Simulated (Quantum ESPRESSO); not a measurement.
# Bands by layer and vacuum level of monolayer T-SnSe2, part 5 of 6

How far below the vacuum do the levels of monolayer T-SnSe2 lie, and where along the normal do they sit?

Quantum ESPRESSO 7.5; DFT, PBEsol, plane waves, ultrasoft GBRV pseudopotentials, scalar-relativistic (the session's first sound run).

So far, gap on the k-mesh (eV): step 3 (relaxation) 0.768; step 4 (self-consistent run) 0.770.

**6. Bands by layer (continued)**

States with weight above 0.08 nearest the zero at K of the zone, within the window kept, -7.2 to 5.4 eV (levels that the program groups as degenerate share a row):

```csv
E (eV),"weight, total","weight, top","weight, middle"
-7.23,1.00,0.12,0.33
-3.75,2.00,0.50,0.44
-3.36,1.00,0.32,0.03
-0.87,2.00,0.67,0.18
1.87,1.00,0.35,0.16
5.29,2.00,0.52,0.56
```

States with weight above 0.08 nearest the zero at Γ of the zone, within the window kept, -7.2 to 5.4 eV (levels that the program groups as degenerate share a row):

```csv
E (eV),"weight, total","weight, top","weight, middle"
-5.65,1.00,0.27,0.28
-1.14,1.00,0.31,0.08
-0.48,2.00,0.60,0.20
-0.07,2.00,0.68,0.11
1.62,1.00,0.22,0.15
3.02,1.00,0.22,0.12
4.61,2.00,0.33,0.68
```

States with weight above 0.08 nearest the zero at M of the zone, within the window kept, -7.2 to 5.4 eV (levels that the program groups as degenerate share a row):

```csv
E (eV),"weight, total","weight, top","weight, middle"
-7.10,1.00,0.16,0.29
-4.51,1.00,0.27,0.15
-2.35,1.00,0.29,0.18
-2.29,1.00,0.24,0.18
-0.73,1.00,0.32,0.11
-0.34,1.00,0.38,0.02
0.77,1.00,0.28,0.19
4.05,1.00,0.26,0.10
5.42,1.00,0.32,0.16
```

**7. With spin–orbit coupling: self-consistent run**

This step: DFT, PBEsol, plane waves, norm-conserving PseudoDojo pseudopotentials, with spin-orbit coupling (Quantum ESPRESSO 7.5).

Spin–orbit coupling splits and shifts levels of heavy atoms, so the bands are solved again with spinors.

scf.in

```
&control
  calculation = 'scf'
  prefix = 'pes'
  outdir = './tmp'
  pseudo_dir = './pp'
  tprnfor = .true.
/
&system
  ibrav = 0
  nat = 3
  ntyp = 2
  ecutwfc = 86.0
  ecutrho = 344.0
  occupations = 'smearing'
  nbnd = 62
  smearing = 'fd'
  degauss = 0.00147
  noncolin = .true.
  lspinorb = .true.
/
&electrons
  conv_thr = 1.8e-08
  mixing_beta = 0.3
  electron_maxstep = 120
  mixing_mode = 'local-TF'
/
ATOMIC_SPECIES
Se 78.9710 Se.upf
Sn 118.7100 Sn.upf
CELL_PARAMETERS angstrom
 3.810999840 0.000000000 0.000000000
 -1.905499920 3.300421140 0.000000000
 0.000000000 0.000000000 18.055728380
ATOMIC_POSITIONS crystal
Se 0.333333330 0.666666670 0.587431920
Sn 0.000000000 0.000000000 0.500000000
Se 0.666666670 0.333333330 0.412568080
K_POINTS automatic
12 12 1 0 0 0
```

The run is started by

```console
> OMP_NUM_THREADS=1 mpirun -n 4 pw.x -nk 4 -in scf.in > scf.out
```

Log:

```text
[banner, memory and clock lines left out]
Program PWSCF v.7.5 starts

          URL

     Message from routine setup:
     using ibrav=0 with symmetry is DISCOURAGED, use correct ibrav instead

     G-vector sticks info

     bravais-lattice index     =            0
     lattice parameter (alat)  =       7.2017  a.u.
     unit-cell volume          =    1532.5685 (a.u.)^3
     number of atoms/cell      =            3
     number of atomic types    =            2
     number of electrons       =        46.00
     number of Kohn-Sham states=           62
     kinetic-energy cutoff     =      86.0000  Ry
     charge density cutoff     =     344.0000  Ry
     scf convergence threshold =      1.8E-08
     mixing beta               =       0.3000
     number of iterations used =            8  local-TF  mixing
     Exchange-correlation= PBESOL
                           (   1   4  10   8   0   0   0)
     Non magnetic calculation with spin-orbit

     celldm(1)=   7.201746  celldm(2)=   0.000000  celldm(3)=   0.000000
     celldm(4)=   0.000000  celldm(5)=   0.000000  celldm(6)=   0.000000

     crystal axes: (cart. coord. in units of alat)
               a(1) = (   1.000000   0.000000   0.000000 )
               a(2) = (  -0.500000   0.866025   0.000000 )
               a(3) = (   0.000000   0.000000   4.737793 )

     reciprocal axes: (cart. coord. in units 2 pi/alat)
               b(1) = (  1.000000  0.577351 -0.000000 )
               b(2) = (  0.000000  1.154701  0.000000 )
               b(3) = (  0.000000 -0.000000  0.211069 )

     PseudoPot. # 1 for Se read from file:
     ./pp/Se.upf
     Pseudo is Norm-conserving + core correction, Zval = 16.0
     Generated using ONCVPSP code by D. R. Hamann
     Using radial grid of 1214 points, 10 beta functions with:
                l(1) =   0
                l(2) =   0
                l(3) =   1
                l(4) =   1
                l(5) =   1
                l(6) =   1
                l(7) =   2
                l(8) =   2
                l(9) =   2
               l(10) =   2

     PseudoPot. # 2 for Sn read from file:
     ./pp/Sn.upf
     Pseudo is Norm-conserving + core correction, Zval = 14.0
     Generated using ONCVPSP code by D. R. Hamann
     Using radial grid of 1648 points, 10 beta functions with:
                l(1) =   0
                l(2) =   0
                l(3) =   1
                l(4) =   1
                l(5) =   1
                l(6) =   1
                l(7) =   2
                l(8) =   2
                l(9) =   2
               l(10) =   2

     atomic species   valence    mass     pseudopotential
     Se               16.00    78.97100     Se( 1.00)
     Sn               14.00   118.71000     Sn( 1.00)

     12 Sym. Ops., with inversion, found

   Cartesian axes

     site n.     atom                  positions (alat units)
         1        Se     tau(   1) = (  -0.0000000   0.5773500   2.7831308  )
         2        Sn     tau(   2) = (   0.0000000   0.0000000   2.3688965  )
         3        Se     tau(   3) = (   0.5000000   0.2886750   1.9546622  )

     number of k points=    19  Fermi-Dirac smearing, width (Ry)=  0.0015
                       cart. coord. in units 2pi/alat
        k(    1) = (   0.0000000   0.0000000   0.0000000), wk =   0.0069444
        k(    2) = (   0.0000000   0.0962251   0.0000000), wk =   0.0416667
        k(    3) = (   0.0000000   0.1924502   0.0000000), wk =   0.0416667
        k(    4) = (   0.0000000   0.2886753   0.0000000), wk =   0.0416667
        k(    5) = (   0.0000000   0.3849004   0.0000000), wk =   0.0416667
        k(    6) = (   0.0000000   0.4811254   0.0000000), wk =   0.0416667
        k(    7) = (   0.0000000  -0.5773505   0.0000000), wk =   0.0208333
        k(    8) = (   0.0833333   0.1443376   0.0000000), wk =   0.0416667
        k(    9) = (   0.0833333   0.2405627   0.0000000), wk =   0.0833333
        k(   10) = (   0.0833333   0.3367878   0.0000000), wk =   0.0833333
        k(   11) = (   0.0833333   0.4330129   0.0000000), wk =   0.0833333
        k(   12) = (   0.0833333   0.5292380   0.0000000), wk =   0.0833333
        k(   13) = (   0.1666667   0.2886753   0.0000000), wk =   0.0416667
        k(   14) = (   0.1666667   0.3849004   0.0000000), wk =   0.0833333
        k(   15) = (   0.1666667   0.4811254   0.0000000), wk =   0.0833333
        k(   16) = (   0.1666667   0.5773505   0.0000000), wk =   0.0416667
        k(   17) = (   0.2500000   0.4330129   0.0000000), wk =   0.0416667
        k(   18) = (   0.2500000   0.5292380   0.0000000), wk =   0.0833333
        k(   19) = (   0.3333333   0.5773505   0.0000000), wk =   0.0138889

     Dense  grid:   165213 G-vectors     FFT dimensions: (  45,  45, 216)

     Initial potential from superposition of free atoms

     starting charge      45.9984, renormalised to      46.0000

     negative rho (up, down):  1.801E-05 0.000E+00
     Starting wfcs are   54 randomized atomic wfcs +    8 random wfcs

     per-process dynamical memory:   445.8 Mb

     Self-consistent Calculation

     iteration #  1     ecut=    86.00 Ry     beta= 0.30
     Davidson diagonalization with overlap
     ethr =  1.00E-02,  avg # of iterations =  7.8

     Threshold (ethr) on eigenvalues was too large:
     Diagonalizing with lowered threshold

     Davidson diagonalization with overlap
     ethr =  1.50E-04,  avg # of iterations =  7.1

     total energy              =    -641.61540992 Ry
     estimated scf accuracy    <       0.06794279 Ry

     iteration #  2     ecut=    86.00 Ry     beta= 0.30
     Davidson diagonalization with overlap
     ethr =  1.48E-04,  avg # of iterations =  1.0

     negative rho (up, down):  6.133E-06 0.000E+00

     total energy              =    -641.59796952 Ry
     estimated scf accuracy    <       0.03978055 Ry

     iteration #  3     ecut=    86.00 Ry     beta= 0.30
     Davidson diagonalization with overlap
     ethr =  8.65E-05,  avg # of iterations =  3.9

     total energy              =    -641.60384337 Ry
     estimated scf accuracy    <       0.00073104 Ry

     iteration #  4     ecut=    86.00 Ry     beta= 0.30
     Davidson diagonalization with overlap
     ethr =  1.59E-06,  avg # of iterations =  8.3

     total energy              =    -641.60386777 Ry
     estimated scf accuracy    <       0.00020457 Ry

     iteration #  5     ecut=    86.00 Ry     beta= 0.30
     Davidson diagonalization with overlap
     ethr =  4.45E-07,  avg # of iterations =  3.3

     total energy              =    -641.60387458 Ry
     estimated scf accuracy    <       0.00006114 Ry

     iteration #  6     ecut=    86.00 Ry     beta= 0.30
     Davidson diagonalization with overlap
     ethr =  1.33E-07,  avg # of iterations =  1.9

     total energy              =    -641.60387012 Ry
     estimated scf accuracy    <       0.00003926 Ry

     iteration #  7     ecut=    86.00 Ry     beta= 0.30
     Davidson diagonalization with overlap
     ethr =  8.53E-08,  avg # of iterations =  3.2

     total energy              =    -641.60387908 Ry
     estimated scf accuracy    <       0.00001339 Ry

     iteration #  8     ecut=    86.00 Ry     beta= 0.30
     Davidson diagonalization with overlap
     ethr =  2.91E-08,  avg # of iterations =  2.8

     total energy              =    -641.60388332 Ry
     estimated scf accuracy    <       0.00000339 Ry

     iteration #  9     ecut=    86.00 Ry     beta= 0.30
     Davidson diagonalization with overlap
     ethr =  7.37E-09,  avg # of iterations =  4.3

     total energy              =    -641.60388746 Ry
     estimated scf accuracy    <       0.00000060 Ry

     iteration # 10     ecut=    86.00 Ry     beta= 0.30
     Davidson diagonalization with overlap
     ethr =  1.29E-09,  avg # of iterations =  6.4

     total energy              =    -641.60388772 Ry
     estimated scf accuracy    <       0.00000008 Ry

     iteration # 11     ecut=    86.00 Ry     beta= 0.30
     Davidson diagonalization with overlap
     ethr =  1.67E-10,  avg # of iterations =  2.0

     negative rho (up, down):  2.854E-07 0.000E+00

     total energy              =    -641.60388803 Ry
     estimated scf accuracy    <       0.00000003 Ry

     iteration # 12     ecut=    86.00 Ry     beta= 0.30
     Davidson diagonalization with overlap
     ethr =  6.66E-11,  avg # of iterations =  5.3

     End of self-consistent calculation

          k = 0.0000 0.0000 0.0000 ( 20753 PWs)   bands (ev):

   -48.4162 -48.4162 -48.4161 -48.4161 -48.3746 -48.3746 -48.3743 -48.3743
   -47.5305 -47.5305 -47.5305 -47.5305 -47.4949 -47.4949 -47.4947 -47.4947
   -47.4771 -47.4771 -47.4769 -47.4769 -22.8033 -22.8033 -22.7793 -22.7793
   -21.7787 -21.7787 -21.7462 -21.7462 -21.7374 -21.7374 -14.7779 -14.7779
   -13.3840 -13.3840  -6.7770  -6.7770  -2.3548  -2.3548  -1.7116  -1.7116
    -1.4424  -1.4424  -1.3639  -1.3639  -1.0808  -1.0808   0.4921   0.4921
     1.8526   1.8526   3.2670   3.2670   3.6848   3.6848   4.4995   4.4995
     4.6928   4.6928   5.6099   5.6100   6.8994   6.8994

          k = 0.0000 0.0962 0.0000 ( 20729 PWs)   bands (ev):

   -48.4162 -48.4162 -48.4161 -48.4161 -48.3746 -48.3746 -48.3743 -48.3743
   -47.5305 -47.5305 -47.5304 -47.5304 -47.4949 -47.4949 -47.4947 -47.4947
   -47.4771 -47.4771 -47.4769 -47.4769 -22.8028 -22.8028 -22.7797 -22.7797
   -21.7779 -21.7779 -21.7478 -21.7478 -21.7367 -21.7367 -14.7097 -14.7097
   -13.3352 -13.3352  -6.7919  -6.7919  -2.4453  -2.4453  -2.1551  -2.1551
    -1.8599  -1.8599  -1.5574  -1.5574  -1.1239  -1.1239   0.8950   0.8950
     2.3063   2.3063   3.2524   3.2524   3.7196   3.7196   4.6685   4.6685
     4.7498   4.7498   5.7615   5.7616   6.7184   6.7184

          k = 0.0000 0.1925 0.0000 ( 20695 PWs)   bands (ev):

   -48.4161 -48.4161 -48.4161 -48.4161 -48.3745 -48.3745 -48.3743 -48.3743
   -47.5304 -47.5304 -47.5304 -47.5304 -47.4949 -47.4949 -47.4947 -47.4947
[...]
5.0839   5.0839   6.0414   6.0414   6.2550   6.2550

          k = 0.0000 0.2887 0.0000 ( 20658 PWs)   bands (ev):

[...]
5.6316   5.6317   5.8131   5.8131   6.5884   6.5884

          k = 0.0000 0.3849 0.0000 ( 20606 PWs)   bands (ev):

[...]
5.8673   5.8673   6.3904   6.3904   7.0625   7.0625

          k = 0.0000 0.4811 0.0000 ( 20618 PWs)   bands (ev):

[...]
6.6003   6.6003   7.1458   7.1459   7.8060   7.8060

          k = 0.0000-0.5774 0.0000 ( 20636 PWs)   bands (ev):

[...]
7.5181   7.5181   7.5822   7.5824   7.8020   7.8020

          k = 0.0833 0.1443 0.0000 ( 20713 PWs)   bands (ev):

[...]
4.9300   4.9301   6.0227   6.0227   6.3332   6.3332

          k = 0.0833 0.2406 0.0000 ( 20671 PWs)   bands (ev):

[...]
5.3900   5.3900   5.9701   5.9701   6.4611   6.4611

          k = 0.0833 0.3368 0.0000 ( 20642 PWs)   bands (ev):

[...]
5.8085   5.8085   6.1431   6.1431   6.8565   6.8565

          k = 0.0833 0.4330 0.0000 ( 20624 PWs)   bands (ev):

[...]
6.2941   6.2941   6.8391   6.8391   7.4613   7.4613

          k = 0.0833 0.5292 0.0000 ( 20607 PWs)   bands (ev):

[...]
7.1284   7.1284   7.6309   7.6309   8.1029   8.1030

          k = 0.1667 0.2887 0.0000 ( 20633 PWs)   bands (ev):

[...]
5.7806   5.7806   6.2087   6.2087   6.5710   6.5710

          k = 0.1667 0.3849 0.0000 ( 20613 PWs)   bands (ev):

[...]
6.2058   6.2058   6.6416   6.6416   6.9191   6.9191

          k = 0.1667 0.4811 0.0000 ( 20633 PWs)   bands (ev):

[...]
6.8684   6.8684   7.3834   7.3834   7.8355   7.8355

          k = 0.1667 0.5774 0.0000 ( 20632 PWs)   bands (ev):

[...]
7.7113   7.7113   7.7455   7.7455   7.9935   7.9935

          k = 0.2500 0.4330 0.0000 ( 20607 PWs)   bands (ev):

[...]
6.3422   6.3422   6.8844   6.8844   7.3733   7.3733

          k = 0.2500 0.5292 0.0000 ( 20645 PWs)   bands (ev):

[...]
3.8924   3.8924   4.3284   4.3284   5.2749   5.2749   6.1838   6.1838
     7.3671   7.3671   7.5186   7.5186   7.8109   7.8109

          k = 0.3333 0.5774 0.0000 ( 20658 PWs)   bands (ev):

   -48.4159 -48.4159 -48.4159 -48.4159 -48.3744 -48.3744 -48.3744 -48.3744
   -47.5301 -47.5301 -47.5301 -47.5301 -47.4949 -47.4949 -47.4948 -47.4948
   -47.4768 -47.4768 -47.4768 -47.4768 -22.7955 -22.7955 -22.7872 -22.7872
   -21.7728 -21.7728 -21.7673 -21.7673 -21.7226 -21.7226 -12.8180 -12.8180
   -12.8057 -12.8057  -8.3524  -8.3524  -4.8964  -4.8964  -4.8865  -4.8865
    -4.5024  -4.5024  -2.0376  -2.0376  -1.9664  -1.9664   0.7315   0.7315
     4.0546   4.0546   4.2308   4.2308   5.5324   5.5324   6.9888   6.9888
     7.5622   7.5622   7.6234   7.6234   7.6938   7.6938

     the Fermi energy is    -0.7192 ev

!    total energy              =    -641.60388803 Ry
     estimated scf accuracy    <          3.8E-09 Ry
     smearing contrib. (-TS)   =      -0.00000000 Ry
     internal energy E=F+TS    =    -641.60388803 Ry

     The total energy is F=E-TS. E is the sum of the following terms:
     one-electron contribution =   -2119.29491568 Ry
     hartree contribution      =    1059.11399402 Ry
     xc contribution           =    -139.48888479 Ry
     ewald contribution        =     558.06591842 Ry

     convergence has been achieved in  12 iterations

     Forces acting on atoms (cartesian axes, Ry/au):

     atom    1 type  1   force =     0.00000000    0.00000000    0.00352219
     atom    2 type  2   force =     0.00000000   -0.00000000    0.00000000
     atom    3 type  1   force =     0.00000000    0.00000000   -0.00352219

     Total force =     0.004981     Total SCF correction =     0.000091

     XML data file, charge density, pseudopotentials, collected wavefunctions

                                        0.00s GPU  (     328 calls)
```

Run time: 4.2 min. Hardware: 4 MPI ranks of AMD EPYC 7R43, shared host; 17 min of CPU time.

This step gave:

- free energy: -8729.4656 eV
- Fermi energy: -0.7192 eV
- gap on the k-mesh: 0.7268 eV

**8. With spin–orbit coupling: planar potential**

pp.x writes the bare plus Hartree potential and average.x takes its planar mean, whose flat part in the vacuum is the vacuum level.

pp.in

```
&inputpp
  prefix = 'pes'
  outdir = './tmp'
  filplot = 'v.dat'
  plot_num = 11
/
```

average.in

```
1
v.dat
1.0
400
3
3.779
```

The run is started by

```console
> OMP_NUM_THREADS=1 pp.x -in pp.in > pp.out
> OMP_NUM_THREADS=1 average.x < average.in > average.out
```

Log:

```text
[banner, memory and clock lines left out]
Program POST-PROC v.7.5 starts

          URL

     ./tmp/pes.save/

     IMPORTANT: XC functional enforced from input :
     Exchange-correlation= PBESOL
                           (   1   4  10   8   0   0   0)
     Any further DFT definition will be discarded
     Please, verify this is what you really want

     G-vector sticks info

     Calling punch_plot, plot_num =  11
     Writing data to file  v.dat
     Message from routine chdens:
     namelist plot not found or invalid, exiting
```

It took 3.3 s on 1 MPI rank.

This step gave:

```
ionisation potential, upper face                                    : 5.980 eV
upper vacuum level less the lowest empty level (Kohn–Sham affinity) : 5.254 eV
ionisation potential, lower face                                    : 5.980 eV
```

From the valence-band maximum. Planar mean, electrostatic potential against z:

```csv
z (Å),"planar mean, electrostatic potential (eV)"
0.0,5.98
0.5,5.98
1.0,5.98
1.5,5.98
2.0,5.98
2.5,5.98
3.0,5.98
3.5,5.98
4.0,5.98
4.5,5.97
5.0,5.95
5.5,5.86
6.0,5.43
6.5,3.52
7.0,-3.15
7.5,-8.62
8.0,-4.62
8.5,-6.33
9.0,-11.4
9.5,-7.06
10.0,-4.25
10.5,-8.50
11.0,-4.11
11.5,3.07
12.0,5.33
12.5,5.84
13.0,5.95
13.5,5.97
14.0,5.98
14.5,5.98
15.0,5.98
15.5,5.98
16.0,5.98
16.5,5.98
17.0,5.98
17.5,5.98
18.0,5.98
```

(Continued in part 6 of 6.)

[Logs are printed without paths, hosts, clocks, repeated set-up lines and the standing remarks that a program may print on its own settings, such as how far it seeks lower states.]

[Hosts, paths, dates, database ids (printed as entryN), source tags and the programs' standing remarks are cut or masked in the printed files.]

[Maps of the electrostatic potential energy from the unnamed code leave out the sawtooth potential of an applied field or a dipole correction, so their vacuum need not be flat; work functions include it.]
